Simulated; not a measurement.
**CdMoO4 (I4_1/a): the HSE06 gap against the k mesh of the hybrid**

Wanted: the cheapest k mesh of the hybrid that holds the HSE06 gap of CdMoO4 (I4_1/a).

Main program and level: unnamed code; DFT, HSE06, plane waves, PAW.

This is a report of a sequence of runs, with most program output left out.

## 1. Set-up

Symmetry: I4_1/a, No. 88, tetragonal system. The conventional cell has a = 5.156 Å, b = 5.156 Å, c = 11.196 Å, α = 90.00°, β = 90.00°, γ = 90.00°. Nearest to Cd lie 8 O at 2.40 to 2.41 Å. Nearest to Mo lie 4 O at 1.78 Å. Nearest to O lie 1 Mo at 1.78 Å and 2 Cd at 2.40 to 2.41 Å. Farther neighbours and most contacts between anions are not listed.

Geometry: measured cell, ions relaxed with LDA. The runs that relaxed it are not among those shown. The default PAW set here is soft_2. Its files were made with PBE.

## 2. k mesh of the hybrid: 2×2×2

input.yaml reads:

```yaml
crystal:
  lattice:
    - [-2.578, 2.578, 5.598]
    - [2.578, -2.578, 5.598]
    - [2.578, 2.578, -5.598]
  atoms:
    - { symbol: Cd, position: [0.75, 0.25, 0.5] }
    - { symbol: Cd, position: [0.0, 0.0, 0.0] }
    - { symbol: Mo, position: [0.25, 0.75, 0.5] }
    - { symbol: Mo, position: [0.5, 0.5, 0.0] }
    - { symbol: O, position: [0.0069584136, 0.907320453, 0.5872757431] }
    - { symbol: O, position: [0.657320453, 0.57004471, 0.4003620394] }
    - { symbol: O, position: [0.32004471, 0.4196826705, 0.4127242569] }
    - { symbol: O, position: [0.1696826705, 0.2569584136, 0.5996379606] }
    - { symbol: O, position: [0.7430415864, 0.342679547, 0.9127242569] }
    - { symbol: O, position: [0.092679547, 0.67995529, 0.0996379606] }
    - { symbol: O, position: [0.42995529, 0.8303173295, 0.0872757431] }
    - { symbol: O, position: [0.5803173295, 0.9930415864, 0.9003620394] }
kpoints:
  mp_grid: { grid: [2, 2, 2] }
  band_path:
    path:
      - [0.0, 0.0, 0.0]
      - [0.0, 0.0, 0.5]
      - [0.25, 0.25, 0.25]
      - [0.0, 0.5, 0.0]
      - [0.5, 0.5, -0.5]
      - [0.30302004, 0.69697996, -0.30302004]
      - [-0.30302004, 0.30302004, 0.30302004]
      - [-0.10604008, 0.10604008, 0.5]
      - [0.0, 0.0, 0.1]
      - [0.25, 0.25, -0.25]
      - [0.15, 0.15, -0.15]
    npoints: 1
hamiltonian:
  xc: hse06
scf:
  occupations: { method: fixed }
  n_extra_bands: 8
output:
  eigenvalues: true
```

On the command line:

```console
dft run input.yaml --threads 3 --pin off --max-ram 92160MiB --backend cuda --events-out ev --progress --plain --runs-dir out --devices 1 --max-vram 13GiB
```

The job ended after 40 s (1 × NVIDIA H100 80GB HBM3 (shared by 6 runs) with 3 threads of AMD EPYC 7R13 (Zen 3), shared host; peak memory 1.3 GiB).

Numbers from this step:

```
gap                     : 3.841 eV
valence top at          : k = (0.000, 0.000, 0.100)
conduction bottom at    : k = (0.250, 0.250, -0.250)
least direct gap        : 3.872 eV
exact-exchange fraction : 0.25
```

The gap is indirect, with the least direct gap 0.03 eV higher.

## 3. k mesh of the hybrid: 4×4×4

input.yaml: that of step 2 with these lines changed.

```diff
@@ -19,3 +19,3 @@
 kpoints:
-  mp_grid: { grid: [2, 2, 2] }
+  mp_grid: { grid: [4, 4, 4] }
   band_path:
@@ -41 +41,5 @@
   eigenvalues: true
+  write_density: true
+  write_potential: true
+  elf: true
+  volumetric_format: npy
```

Elapsed: 76 s, on 1 × NVIDIA H100 80GB HBM3 (shared by 6 runs) with 3 threads; peak memory 1.9 GiB.

This step gave:

```
gap                  : 3.835 eV
valence top at       : k = (0.000, 0.000, 0.100)
conduction bottom at : k = (0.250, 0.250, -0.250)
least direct gap     : 3.866 eV
```

The gap is 3.835 eV, −0.006 eV from the run before at this level.

## 4. k mesh of the hybrid: 6×6×6

input.yaml: that of step 3 with these lines changed.

```diff
@@ -19,3 +19,3 @@
 kpoints:
-  mp_grid: { grid: [4, 4, 4] }
+  mp_grid: { grid: [6, 6, 6] }
   band_path:
@@ -41,5 +41 @@
   eigenvalues: true
-  write_density: true
-  write_potential: true
-  elf: true
-  volumetric_format: npy
```

Wall time 3 min (1 × NVIDIA H100 80GB HBM3 (shared by 6 runs) with 3 threads); peak memory 3.4 GiB; 6 min of CPU time.

Numbers from this step:

```yaml
gap: 3.835 eV
valence_top_at: k = (0.000, 0.000, 0.100)
conduction_bottom_at: k = (0.250, 0.250, -0.250)
least_direct_gap: 3.866 eV
```

The gap is 3.835 eV, as in the run before at this level.

## 5. The series

Differences are against the last row; a negative gap means that bands overlap, and a run with a band path holds that path's time. Times are wall times on 1 × NVIDIA H100 80GB HBM3 (shared by 6 runs) with 3 threads of AMD EPYC 7R13 (Zen 3), shared host, good to a factor of about two.

```
k mesh of the hybrid  gap (eV)  direct gap (eV)  gap error (eV)  energy error (meV/atom)  irreducible k   time
               2×2×2     3.841            3.872          +0.006                     −0.3              4   40 s
               4×4×4     3.835            3.866          +0.000                     +0.0             14   76 s
               6×6×6     3.835            3.866          +0.000                     +0.0             36  3 min
```

## 6. Outcome

```yaml
2x2x2: 3.841 eV
4x4x4: 3.835 eV
6x6x6: 3.835 eV
```

**Reading.** The gap holds to 0.02 eV from 2×2×2 on, the cheapest setting tried. At 2×2×2 the gap is off by +0.006 eV and the energy by +0 meV/atom. The gap is read over the mesh and added points near the edges, so meshes differ mainly through the density and, for a hybrid, the exchange operator.

[Paths, hosts, dates, memory and timing lines, banners, echoed tables and standing remarks are left out of the program output.]

[Logs are printed without paths, hosts, clocks, repeated set-up lines and the standing remarks that a program may print on its own settings, such as how far it seeks lower states.]

[Runs of the session that timed out or met a known fault of the program may be left out.]

[Cells called generated may have been cut or substituted from an entry of the Crystallography Open Database or the Materials Project.]

[Hosts, paths, dates, database ids (printed as entryN), source tags and the programs' standing remarks are cut or masked in the printed files.]
